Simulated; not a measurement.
## V_Al-H (0) in a 80-atom cell of Al2O3 (R-3c)

One charge state (0) of a complex in Al2O3 (R-3c), run in a cell of 80 host atoms with 1 Al taken out and 1 H put in.

Calculated with an electronic-structure code; plane-wave PAW DFT, PBEsol; relaxation and single points of a defect supercell.

## (1) The structure

The cell holds 80 atoms: 31 Al, 48 O and 1 H. Cell: a = 10.278 Å, b = 10.278 Å, c = 10.278 Å, α = 55.3°, β = 55.3°, γ = 55.3°. It derives from Al2O3 (space group R-3c). Nearest the centre at fractional (0.426, 0.426, 0.426): H80 at 0.87 Å, O48 at 1.86 Å, O19 at 1.86 Å, O25 at 1.86 Å, O46 at 1.97 Å, O24 at 1.97 Å, O17 at 1.97 Å, Al1 at 2.66 Å.

The host's dielectric constants go in as inputs: (3.29, 3.29, 3.26) for the electrons alone, (9.66, 9.66, 11.75) with the ions, from a response run on this crystal (DFPT, PBEsol) at that run's own cell.

The cell's shortest repeat is 9.5 Å.

## (2) Geometry, PBEsol

Each atom starts 0.05 Å or so off its site in a random direction. Forces are taken at one point at (¼, ¼, ¼).

Input file q0.relax/input.yaml:

```yaml
crystal:
  lattice:
    - [4.77330533, 2.75586912, 8.67524507]
    - [-4.77330533, 2.75586912, 8.67524507]
    - [0.0, -5.51173823, 8.67524507]
  atoms:
    - { symbol: Al, position: [0.3239766, 0.3239766, 0.3239766] }
    - { symbol: Al, position: [0.0739766, 0.0739766, 0.0739766] }
    - { symbol: Al, position: [0.1760234, 0.1760234, 0.1760234] }
    - { symbol: O, position: [0.22208415, 0.02791585, 0.375] }
    - { symbol: O, position: [0.47208415, 0.125, 0.27791585] }
    - { symbol: O, position: [0.02791585, 0.375, 0.22208415] }
    - { symbol: O, position: [0.375, 0.22208415, 0.02791585] }
    - { symbol: O, position: [0.125, 0.27791585, 0.47208415] }
    - { symbol: O, position: [0.27791585, 0.47208415, 0.125] }
    - { symbol: Al, position: [0.3239766, 0.3239766, 0.8239766] }
    - { symbol: Al, position: [0.4260234, 0.4260234, 0.9260234] }
    - { symbol: Al, position: [0.0739766, 0.0739766, 0.5739766] }
    - { symbol: Al, position: [0.1760234, 0.1760234, 0.6760234] }
    - { symbol: O, position: [0.22208415, 0.02791585, 0.875] }
    - { symbol: O, position: [0.47208415, 0.125, 0.77791585] }
    - { symbol: O, position: [0.02791585, 0.375, 0.72208415] }
    - { symbol: O, position: [0.375, 0.22208415, 0.52791585] }
    - { symbol: O, position: [0.125, 0.27791585, 0.97208415] }
    - { symbol: O, position: [0.27791585, 0.47208415, 0.625] }
    - { symbol: Al, position: [0.3239766, 0.8239766, 0.3239766] }
    - { symbol: Al, position: [0.4260234, 0.9260234, 0.4260234] }
    - { symbol: Al, position: [0.0739766, 0.5739766, 0.0739766] }
    - { symbol: Al, position: [0.1760234, 0.6760234, 0.1760234] }
    - { symbol: O, position: [0.22208415, 0.52791585, 0.375] }
    - { symbol: O, position: [0.47208415, 0.625, 0.27791585] }
    - { symbol: O, position: [0.02791585, 0.875, 0.22208415] }
    - { symbol: O, position: [0.375, 0.72208415, 0.02791585] }
    - { symbol: O, position: [0.125, 0.77791585, 0.47208415] }
    - { symbol: O, position: [0.27791585, 0.97208415, 0.125] }
    - { symbol: Al, position: [0.3239766, 0.8239766, 0.8239766] }
    - { symbol: Al, position: [0.4260234, 0.9260234, 0.9260234] }
    - { symbol: Al, position: [0.0739766, 0.5739766, 0.5739766] }
    - { symbol: Al, position: [0.1760234, 0.6760234, 0.6760234] }
    - { symbol: O, position: [0.22208415, 0.52791585, 0.875] }
    - { symbol: O, position: [0.47208415, 0.625, 0.77791585] }
    - { symbol: O, position: [0.02791585, 0.875, 0.72208415] }
    - { symbol: O, position: [0.375, 0.72208415, 0.52791585] }
    - { symbol: O, position: [0.125, 0.77791585, 0.97208415] }
    - { symbol: O, position: [0.27791585, 0.97208415, 0.625] }
    - { symbol: Al, position: [0.8239766, 0.3239766, 0.3239766] }
    - { symbol: Al, position: [0.9260234, 0.4260234, 0.4260234] }
    - { symbol: Al, position: [0.5739766, 0.0739766, 0.0739766] }
    - { symbol: Al, position: [0.6760234, 0.1760234, 0.1760234] }
    - { symbol: O, position: [0.72208415, 0.02791585, 0.375] }
    - { symbol: O, position: [0.97208415, 0.125, 0.27791585] }
    - { symbol: O, position: [0.52791585, 0.375, 0.22208415] }
    - { symbol: O, position: [0.875, 0.22208415, 0.02791585] }
    - { symbol: O, position: [0.625, 0.27791585, 0.47208415] }
    - { symbol: O, position: [0.77791585, 0.47208415, 0.125] }
    - { symbol: Al, position: [0.8239766, 0.3239766, 0.8239766] }
    - { symbol: Al, position: [0.9260234, 0.4260234, 0.9260234] }
    - { symbol: Al, position: [0.5739766, 0.0739766, 0.5739766] }
    - { symbol: Al, position: [0.6760234, 0.1760234, 0.6760234] }
    - { symbol: O, position: [0.72208415, 0.02791585, 0.875] }
    - { symbol: O, position: [0.97208415, 0.125, 0.77791585] }
    - { symbol: O, position: [0.52791585, 0.375, 0.72208415] }
    - { symbol: O, position: [0.875, 0.22208415, 0.52791585] }
    - { symbol: O, position: [0.625, 0.27791585, 0.97208415] }
    - { symbol: O, position: [0.77791585, 0.47208415, 0.625] }
    - { symbol: Al, position: [0.8239766, 0.8239766, 0.3239766] }
    - { symbol: Al, position: [0.9260234, 0.9260234, 0.4260234] }
    - { symbol: Al, position: [0.5739766, 0.5739766, 0.0739766] }
    - { symbol: Al, position: [0.6760234, 0.6760234, 0.1760234] }
    - { symbol: O, position: [0.72208415, 0.52791585, 0.375] }
    - { symbol: O, position: [0.97208415, 0.625, 0.27791585] }
    - { symbol: O, position: [0.52791585, 0.875, 0.22208415] }
    - { symbol: O, position: [0.875, 0.72208415, 0.02791585] }
    - { symbol: O, position: [0.625, 0.77791585, 0.47208415] }
    - { symbol: O, position: [0.77791585, 0.97208415, 0.125] }
    - { symbol: Al, position: [0.8239766, 0.8239766, 0.8239766] }
    - { symbol: Al, position: [0.9260234, 0.9260234, 0.9260234] }
    - { symbol: Al, position: [0.5739766, 0.5739766, 0.5739766] }
    - { symbol: Al, position: [0.6760234, 0.6760234, 0.6760234] }
    - { symbol: O, position: [0.72208415, 0.52791585, 0.875] }
    - { symbol: O, position: [0.97208415, 0.625, 0.77791585] }
    - { symbol: O, position: [0.52791585, 0.875, 0.72208415] }
    - { symbol: O, position: [0.875, 0.72208415, 0.52791585] }
    - { symbol: O, position: [0.625, 0.77791585, 0.97208415] }
    - { symbol: O, position: [0.77791585, 0.97208415, 0.625] }
    - { symbol: H, position: [0.518791, 0.357068, 0.447435] }
  host:
    repeats: [2, 2, 2]
    atoms:
      - { symbol: Al, position: [0.6479532, 0.6479532, 0.6479532] }
      - { symbol: Al, position: [0.8520468, 0.8520468, 0.8520468] }
      # ... 8 more atoms of the perfect host
basis:
  ecutwfc: 420
  xc_grid: 2
hamiltonian:
  xc: pbesol
  pseudopotentials: { kind: paw, paw: { folder: soft_1 }, xc_functional: pbe }
kpoints:
  mp_grid: { grid: [1, 1, 1], shift: [0.25, 0.25, 0.25] }
scf:
  occupations: { method: fixed }
  max_iter: 60
output:
  forces: true
  charged_corrections:
    epsilon: [3.29, 3.29, 3.26]
    static_epsilon: [9.66, 9.66, 11.75]
    defect_position: [0.426023, 0.426023, 0.426023]
relax:
  f_tol: 0.02
  max_steps: 80
  random_displacement: { amplitude: 0.05, seed: 6043 }
checkpoint:
  write: "../q0.relax.run"
  compress: false
  write_wavefunctions: true
  write_every: 100000
```

Command:

```
$ dft run input.yaml --threads 4 --pin off --max-ram 7536MiB --backend cpu --events-out ev --progress --plain --runs-dir out
```

Numbers of over 12 decimals in the logs are rounded to 6 here.

The program printed:

```text
[... repeated set-up lines and file paths are left out, and long positions are rounded to six places ...]
Engine: dft, x86_64-unknown-linux-gnu
Pseudopotentials: kind: paw
Pseudopotential: Al, paw, valence charge 3, recommended cutoff 420 eV (normal), soft_1/Al.paw
Pseudopotential: O, paw, valence charge 6, recommended cutoff 420 eV (normal), soft_1/O.paw
Pseudopotential: H, paw, valence charge 1, recommended cutoff 420 eV (normal), soft_1/H.paw
Functional definition: PBEsol
  exchange = pbesol_x
  correlation = pbesol_c
Crystal: 80 atoms, lattice volume = 684.717 Å³
Basis set: ecut = 420 eV, 13355 PW (Γ), exchange–correlation on 144×144×144 points (8 copies of the dense FFT grid, shifted against one another)
Bands: 271, of which v1, the nominal top of the filled ones, is band 191 counted from 1 (190 counted from 0)
Symmetry: 1 space group operations
k-points: 1
Non-local potential: Al, projectors of the file, l = 0: 2, l = 1: 2, l = 2: 1
Non-local potential: O, projectors of the file, l = 0: 2, l = 1: 2, l = 2: 1
Non-local potential: H, projectors of the file, l = 0: 2, l = 1: 1
PAW form: soft (Blöchl's): semilocal exchange-correlation on the pseudo side does not see the compensation charge
PAW frozen core: Al, regenerated for the run's functional, and the local potential with it (the file was generated under x = pbe(κ = 0.804, μ = 0.219515), c = pbe(β = 0.066725))
PAW frozen core: O, regenerated for the run's functional, and the local potential with it (the file was generated under x = pbe(κ = 0.804, μ = 0.219515), c = pbe(β = 0.066725))
PAW one-centre angular grid: Al, 110 points (default); XC on 64 Gauss nodes
PAW one-centre angular grid: O, 110 points (default); XC on 64 Gauss nodes
PAW one-centre angular grid: H, 110 points (default); XC on 64 Gauss nodes
Initial density: superposition of atomic densities (chi_scale 0.1, normalization cell, long waves kept (reshape's long-wave potential 0.20 eV rms))
Initial wavefunctions: pseudopotential atomic-orbital guess
Functional: x = pbesol(κ = 0.804, μ = 0.123457), c = pbesol(β = 0.046)
SCF iter   1: F=—  HF=-43334.735047 eV  |F-HF|=—  |Δ(HF+E_count)|=         —  Δρ=1.21e-1  dr2=9.59e1  ethr=3.10e-3  ⟨swp⟩=5.0  Hψ=818  notcnv=0  defer=78
preconditioner: auto → Resta (q_TF=auto, 2.475 Å⁻¹)  ε∞=3.3  [insulator: Δε(μ)=0.105 eV  Ē_g=18.186 eV  n_scr=174 (ndim 8)  ℏωp=27.7 eV  f_vac=0.000  ε∞_Penn≈3.3]
SCF iter   2: F=—  HF=-43314.015536 eV  |F-HF|=—  |Δ(HF+E_count)|=    2.07e1  Δρ=6.62e-2  dr2=2.64e1  ethr=3.10e-3  ⟨swp⟩=3.0  Hψ=476  notcnv=0  defer=78
SCF iter   3: F=—  HF=-43312.721111 eV  |F-HF|=—  |Δ(HF+E_count)|=    1.29e0  Δρ=5.40e-2  dr2=1.85e1  ethr=3.10e-3  ⟨swp⟩=4.0  Hψ=401  notcnv=0  defer=78
SCF iter   4: F=—  HF=-43310.721908 eV  |F-HF|=—  |Δ(HF+E_count)|=    2.00e0  Δρ=4.17e-2  dr2=1.35e1  ethr=3.10e-3  ⟨swp⟩=2.0  Hψ=310  notcnv=0  defer=78
SCF iter   5: F=—  HF=-43310.395105 eV  |F-HF|=—  |Δ(HF+E_count)|=   3.27e-1  Δρ=4.34e-2  dr2=1.33e1  ethr=3.10e-3  ⟨swp⟩=3.0  Hψ=427  notcnv=0  defer=78
SCF iter   6: F=—  HF=-43310.014720 eV  |F-HF|=—  |Δ(HF+E_count)|=   3.80e-1  Δρ=3.17e-2  dr2=8.72e0  ethr=3.10e-3  ⟨swp⟩=2.0  Hψ=203  notcnv=0  defer=77
SCF iter   7: F=—  HF=-43309.645836 eV  |F-HF|=—  |Δ(HF+E_count)|=   3.69e-1  Δρ=3.28e-2  dr2=9.79e0  ethr=2.28e-3  ⟨swp⟩=2.0  Hψ=280  notcnv=0  defer=76
SCF iter   8: F=—  HF=-43309.616581 eV  |F-HF|=—  |Δ(HF+E_count)|=   2.93e-2  Δρ=3.42e-2  dr2=9.21e0  ethr=2.28e-3  ⟨swp⟩=2.0  Hψ=198  notcnv=0  defer=76
SCF iter   9: F=—  HF=-43309.338278 eV  |F-HF|=—  |Δ(HF+E_count)|=   2.78e-1  Δρ=2.39e-2  dr2=5.14e0  ethr=2.28e-3  ⟨swp⟩=1.0  Hψ=279  notcnv=0  defer=76
SCF iter  10: F=—  HF=-43309.275873 eV  |F-HF|=—  |Δ(HF+E_count)|=   6.24e-2  Δρ=2.09e-2  dr2=3.90e0  ethr=1.35e-3  ⟨swp⟩=1.0  Hψ=195  notcnv=0  defer=76
SCF iter  11: F=—  HF=-43309.238354 eV  |F-HF|=—  |Δ(HF+E_count)|=   3.75e-2  Δρ=2.15e-2  dr2=4.13e0  ethr=1.02e-3  ⟨swp⟩=2.0  Hψ=196  notcnv=0  defer=76
SCF iter  12: F=—  HF=-43309.159732 eV  |F-HF|=—  |Δ(HF+E_count)|=   7.86e-2  Δρ=8.71e-3  dr2=5.23e-1  ethr=1.02e-3  ⟨swp⟩=1.0  Hψ=279  notcnv=0  defer=76
SCF iter  13: F=—  HF=-43309.186518 eV  |F-HF|=—  |Δ(HF+E_count)|=   2.68e-2  Δρ=1.62e-2  dr2=2.33e0  ethr=1.37e-4  ⟨swp⟩=2.0  Hψ=196  notcnv=0  defer=77  recentre
SCF iter  14: F=—  HF=-43309.147197 eV  |F-HF|=—  |Δ(HF+E_count)|=   3.93e-2  Δρ=6.61e-3  dr2=2.95e-1  ethr=1.37e-4  ⟨swp⟩=2.0  Hψ=199  notcnv=0  defer=77
SCF iter  15: F=—  HF=-43309.147667 eV  |F-HF|=—  |Δ(HF+E_count)|=   4.70e-4  Δρ=5.24e-3  dr2=2.04e-1  ethr=7.73e-5  ⟨swp⟩=2.0  Hψ=196  notcnv=0  defer=76
SCF iter  16: F=—  HF=-43309.145900 eV  |F-HF|=—  |Δ(HF+E_count)|=   1.77e-3  Δρ=5.05e-3  dr2=2.21e-1  ethr=5.34e-5  ⟨swp⟩=2.0  Hψ=196  notcnv=0  defer=76
SCF iter  17: F=—  HF=-43309.141080 eV  |F-HF|=—  |Δ(HF+E_count)|=   4.82e-3  Δρ=1.29e-3  dr2=9.51e-3  ethr=5.34e-5  ⟨swp⟩=1.0  Hψ=195  notcnv=0  defer=76
SCF iter  18: F=—  HF=-43309.142217 eV  |F-HF|=—  |Δ(HF+E_count)|=   1.14e-3  Δρ=2.35e-3  dr2=4.59e-2  ethr=2.49e-6  ⟨swp⟩=2.0  Hψ=280  notcnv=0  defer=77
SCF iter  19: F=—  HF=-43309.142205 eV  |F-HF|=—  |Δ(HF+E_count)|=   1.18e-5  Δρ=2.57e-3  dr2=4.77e-2  ethr=2.49e-6  ⟨swp⟩=2.0  Hψ=196  notcnv=0  defer=77
SCF iter  20: F=—  HF=-43309.141403 eV  |F-HF|=—  |Δ(HF+E_count)|=   8.02e-4  Δρ=1.21e-3  dr2=1.08e-2  ethr=2.49e-6  ⟨swp⟩=1.0  Hψ=195  notcnv=0  defer=77
SCF iter  21: F=—  HF=-43309.141225 eV  |F-HF|=—  |Δ(HF+E_count)|=   1.77e-4  Δρ=4.21e-4  dr2=1.09e-3  ethr=2.49e-6  ⟨swp⟩=1.0  Hψ=195  notcnv=0  defer=77
SCF iter  22: F=—  HF=-43309.141187 eV  |F-HF|=—  |Δ(HF+E_count)|=   3.83e-5  Δρ=1.82e-4  dr2=2.45e-4  ethr=2.86e-7  ⟨swp⟩=1.0  Hψ=195  notcnv=0  defer=77
SCF iter  23: F=—  HF=-43309.141183 eV  |F-HF|=—  |Δ(HF+E_count)|=   3.87e-6  Δρ=1.95e-4  dr2=2.89e-4  ethr=6.42e-8  ⟨swp⟩=2.0  Hψ=196  notcnv=0  defer=77
SCF iter  24: F=—  HF=-43309.141179 eV  |F-HF|=—  |Δ(HF+E_count)|=   4.56e-6  Δρ=4.29e-5  dr2=1.38e-5  ethr=6.42e-8  ⟨swp⟩=1.0  Hψ=195  notcnv=0  defer=77
SCF iter  25: F=—  HF=-43309.141179 eV  |F-HF|=—  |Δ(HF+E_count)|=   3.66e-8  Δρ=5.43e-5  dr2=2.19e-5  ethr=2.62e-9  ⟨swp⟩=3.0  Hψ=613  notcnv=0
SCF iter  26: F=-43309.141178 eV  HF=-43309.141178 eV  |F-HF|=5.58e-7  |Δ(HF+E_count)|=   3.32e-7  Δρ=1.01e-5  dr2=6.91e-7  ethr=2.62e-9  ⟨swp⟩=2.0  Hψ=477  notcnv=0
SCF 1 converged in 26 iterations: F = -43309.141178 eV  dr2 = 6.91e-7
  greatest PAW one-centre occupation: 0.863 electrons in one spin orbital (limit 2), on the O atom at site 24 (counted from 0), in its partial waves of l = 0
relax step   1: F+E_penalty+E_count = -43309.14117779 eV  Δ(F+E_penalty+E_count) = +0.000e0 eV  max|allowed force component| = 2.978e0 eV/Å  Δτ_max = 0.0000 Å  (26 SCF iters, dr2 threshold 1.00e-5 eV, accepted)
[... the SCF cycles and remarks between the steps are left out from here to the last step ...]
relax step   2: F+E_penalty+E_count = -43311.26000508 eV  Δ(F+E_penalty+E_count) = -2.119e0 eV  max|allowed force component| = 2.204e0 eV/Å  Δτ_max = 0.1262 Å  (14 SCF iters, dr2 threshold 1.00e-4 eV, accepted)
relax step   3: F+E_penalty+E_count = -43312.30426973 eV  Δ(F+E_penalty+E_count) = -1.044e0 eV  max|allowed force component| = 8.756e-1 eV/Å  Δτ_max = 0.1949 Å  (16 SCF iters, dr2 threshold 1.00e-4 eV, accepted)
relax step   4: F+E_penalty+E_count = -43312.40988222 eV  Δ(F+E_penalty+E_count) = -1.056e-1 eV  max|allowed force component| = 2.647e0 eV/Å  Δτ_max = 0.2000 Å  (13 SCF iters, dr2 threshold 1.00e-4 eV, accepted)
relax step   5: F+E_penalty+E_count = -43312.49657173 eV  Δ(F+E_penalty+E_count) = -8.669e-2 eV  max|allowed force component| = 3.267e-1 eV/Å  Δτ_max = 0.1010 Å  (15 SCF iters, dr2 threshold 1.00e-4 eV, accepted)
relax step   6: F+E_penalty+E_count = -43312.49826739 eV  Δ(F+E_penalty+E_count) = -1.696e-3 eV  max|allowed force component| = 5.857e-2 eV/Å  Δτ_max = 0.0162 Å  (11 SCF iters, dr2 threshold 6.67e-6 eV, accepted)
SCF iter   1: F=—  HF=-43312.500162 eV  |F-HF|=—  |Δ(HF+E_count)|=         —  Δρ=5.21e-4  dr2=1.55e-3  ethr=2.68e-5  ⟨swp⟩=4.0  Hψ=529  notcnv=0  defer=78
SCF iter   2: F=—  HF=-43312.500216 eV  |F-HF|=—  |Δ(HF+E_count)|=   5.42e-5  Δρ=1.21e-3  dr2=1.37e-2  ethr=4.06e-7  ⟨swp⟩=3.0  Hψ=470  notcnv=0  defer=78
SCF iter   3: F=—  HF=-43312.502536 eV  |F-HF|=—  |Δ(HF+E_count)|=   2.32e-3  Δρ=3.75e-3  dr2=1.36e-1  ethr=4.06e-7  ⟨swp⟩=2.0  Hψ=345  notcnv=0  defer=78  recentre
SCF iter   4: F=—  HF=-43312.500138 eV  |F-HF|=—  |Δ(HF+E_count)|=   2.40e-3  Δρ=1.21e-3  dr2=1.38e-2  ethr=4.06e-7  ⟨swp⟩=2.0  Hψ=344  notcnv=0  defer=78
SCF iter   5: F=—  HF=-43312.499862 eV  |F-HF|=—  |Δ(HF+E_count)|=   2.77e-4  Δρ=6.97e-4  dr2=4.27e-3  ethr=4.06e-7  ⟨swp⟩=2.0  Hψ=199  notcnv=0  defer=78
SCF iter   6: F=—  HF=-43312.499763 eV  |F-HF|=—  |Δ(HF+E_count)|=   9.81e-5  Δρ=1.52e-4  dr2=1.82e-4  ethr=4.06e-7  ⟨swp⟩=1.0  Hψ=196  notcnv=0  defer=78
SCF iter   7: F=—  HF=-43312.499746 eV  |F-HF|=—  |Δ(HF+E_count)|=   1.70e-5  Δρ=1.19e-4  dr2=1.00e-4  ethr=4.76e-8  ⟨swp⟩=1.0  Hψ=196  notcnv=0  defer=78
SCF iter   8: F=—  HF=-43312.500221 eV  |F-HF|=—  |Δ(HF+E_count)|=   4.74e-4  Δρ=1.07e-4  dr2=9.68e-5  ethr=2.62e-8  ⟨swp⟩=2.0  Hψ=197  notcnv=0  defer=78
SCF iter   9: F=—  HF=-43312.500218 eV  |F-HF|=—  |Δ(HF+E_count)|=   2.59e-6  Δρ=4.02e-5  dr2=1.08e-5  ethr=2.54e-8  ⟨swp⟩=1.0  Hψ=196  notcnv=0  defer=78
SCF iter  10: F=—  HF=-43312.500218 eV  |F-HF|=—  |Δ(HF+E_count)|=   4.13e-7  Δρ=2.44e-5  dr2=4.50e-6  ethr=2.84e-9  ⟨swp⟩=1.0  Hψ=196  notcnv=0  defer=78
SCF iter  11: F=—  HF=-43312.500217 eV  |F-HF|=—  |Δ(HF+E_count)|=   1.56e-7  Δρ=5.67e-6  dr2=1.97e-7  ethr=1.18e-9  ⟨swp⟩=1.0  Hψ=196  notcnv=0  defer=78
SCF iter  12: F=-43312.500217 eV  HF=-43312.500217 eV  |F-HF|=1.93e-8  |Δ(HF+E_count)|=   1.91e-9  Δρ=2.79e-6  dr2=4.23e-8  ethr=2.62e-11  ⟨swp⟩=4.0  Hψ=639  notcnv=0
SCF 7 converged in 12 iterations: F = -43312.500217 eV  dr2 = 4.23e-8
relax step   7: F+E_penalty+E_count = -43312.50021735 eV  Δ(F+E_penalty+E_count) = -1.950e-3 eV  max|allowed force component| = 1.302e-2 eV/Å  Δτ_max = 0.0083 Å  (12 SCF iters, accepted)
NSCF: frozen V_eff on 1 k-points
the band table was solved once a step of the walk had ended and its energy, with any forces and stress, was formed, with the checks that follow a solve (1404 applications of the Hamiltonian). They found nothing against the state; [...]
SCF converged after 12 iterations
Free energy (F): -43312.500217 eV
Harris-Foulkes:  -43312.500217 eV  (|F-HF|=1.93e-8)
Internal energy: -43312.500217 eV  (E = F + TS)
E sigma→0 (E₀):  -43312.500217 eV
Fermi energy:    7.363636 eV
--- Per-component energies (eV) ---
  E_band       = 348.078551
  E_kinetic    = 9067.287403
  E_local      = -15854.618917  (includes V_loc(G=0)·N_el)
  E_nonlocal   = 2821.013605
  E_hartree    = 5960.734642
  E_xc         = -4644.100545
  E_vxc        = -5386.611433  (∫ρ·V_xc dr)
  E_paw        = -21720.998052  (= ΣΔE_a)
  E_vpaw       = -2220.497878  (= ΣTr[D̂ρ^β])
  E_aug_tail   = 0.037070  (compensation charges beyond the density's cutoff)
  E_ewald      = -18944.142554
  E_core_change = 2.287131  (= ΣΔE_core)
  E_smearing   = -0.000000  (= −TS)
  E_closure    = -0.000000  (closes the sum)
  Σ components = -43312.500217   (vs F -43312.500217, Δ=0.00e0)
--- Forces (eV/Å), atoms counted from 1 ---
  atom   1  Al     0.00174269     0.00283632     0.00287753
  atom   2  Al     0.00199824    -0.00073326     0.00429041
  [... 14 atoms left out ...]
  atom  17  O     -0.00563425     0.00090391    -0.00166602
  [... 1 atom left out ...]
  atom  19  O     -0.00153791     0.00372530    -0.00685002
  [... 4 atoms left out ...]
  atom  24  O      0.00102149     0.00282984     0.00244333
  atom  25  O      0.00411409    -0.00094768    -0.00143186
  [... 20 atoms left out ...]
  atom  46  O     -0.00071280    -0.00020026     0.00256420
  [... 1 atom left out ...]
  atom  48  O      0.00656686    -0.01301951    -0.00082681
  [... 3 atoms left out ...]
  atom  52  Al    -0.00027559     0.00363997     0.00896505
  [... 9 atoms left out ...]
  atom  62  Al    -0.00000884    -0.00205914     0.00165557
  [... 17 atoms left out ...]
  atom  80  H      0.00214468     0.00475495     0.00190021
  max |Σ_I F_I| component: 7.29e-5 eV/Å
--- Band table (eV) ---
  k-point 0: bands = ["-11.9176", "-11.5398", "-11.1905", "-10.8622", [... 263 left out ...] "20.2484", "20.3972", "20.4167", "20.4552"]
--- Relaxed structure (7 steps of the walk, 7 accepted, 0 SCFs on fresh bases) ---
  F+E_penalty+E_count = -43312.50021735 eV   max|allowed force component| = 1.302e-2 eV/Å
  atoms:
    - { symbol: Al, position: [0.328180, 0.329388, 0.328210] }
    - { symbol: Al, position: [0.073357, 0.075057, 0.073717] }
    [... 14 atoms left out ...]
    - { symbol: O, position: [0.371736, 0.209683, 0.530708] }
    [... 1 atom left out ...]
    - { symbol: O, position: [0.265142, 0.475994, 0.638272] }
    [... 4 atoms left out ...]
    - { symbol: O, position: [0.207276, 0.532303, 0.370056] }
    - { symbol: O, position: [0.475462, 0.637469, 0.265505] }
    [... 20 atoms left out ...]
    - { symbol: O, position: [0.530260, 0.372787, 0.207685] }
    [... 1 atom left out ...]
    - { symbol: O, position: [0.628524, 0.278397, 0.469657] }
    [... 3 atoms left out ...]
    - { symbol: Al, position: [0.567193, 0.079859, 0.572291] }
    [... 9 atoms left out ...]
    - { symbol: Al, position: [0.568831, 0.568684, 0.084922] }
    [... 17 atoms left out ...]
    - { symbol: H, position: [0.526797, 0.383008, 0.456620] }
```

The job ended after 69 s (4 threads of Intel Xeon Platinum 8259CL at 2.50GHz (Skylake/Cascade Lake), shared host; peak memory 1.4 GiB).

Step by step:

```
step  energy less that of the first step (eV)  largest force component (eV/Å)
   1                                   0.0000                          2.9780
   2                                  -2.1188                          2.2041
   3                                  -3.1631                          0.8756
   4                                  -3.2687                          2.6474
   5                                  -3.3554                          0.3267
   6                                  -3.3571                          0.0586
   7                                  -3.3590                          0.0130
```

The atoms that moved most (Å, from the sites as typed, ahead of the random displacement, the mean shift of all atoms taken out):

```
atom      dx      dy      dz  length
 H80  -0.079   0.039   0.370   0.381
 O24  -0.085  -0.006  -0.137   0.162
 O46   0.028   0.075  -0.128   0.151
 O17   0.050  -0.063  -0.116   0.141
 O19  -0.073  -0.102   0.034   0.130
 O25  -0.037   0.108   0.026   0.117
 Al1   0.000  -0.001   0.116   0.116
Al32   0.084   0.061   0.006   0.104
```

The largest force component ends at 0.0130 eV/Å, within the tolerance of 0.02 eV/Å. The energy fell by 3.36 eV, counted from the randomly displaced start.

Neighbours of the ideal centre at the end:

```
atom  distance (Å)
 H80         1.029
 O48         1.879
 O25         1.982
 O19         1.991
 O17         2.103
 O46         2.116
 O24         2.131
 Al1         2.536
```

Neighbours of the added atoms: H80: O48 0.99, O25 2.18, O19 2.24 Å.

(Part 1 of 2 ends here.)

[Logs are printed without paths, hosts, clocks, repeated set-up lines and the standing remarks that a program may print on its own settings, such as how far it seeks lower states.]

[Hosts, paths, dates, database ids (printed as entryN), source tags and the programs' standing remarks are cut or masked in the printed files.]

[A defect's name tells the site on which it was built; relaxed atoms can leave that site.]

[For some hosts the program warned that the k-mesh of the response run may be too coarse for force constants and the static dielectric constant; such warnings are not shown here.]
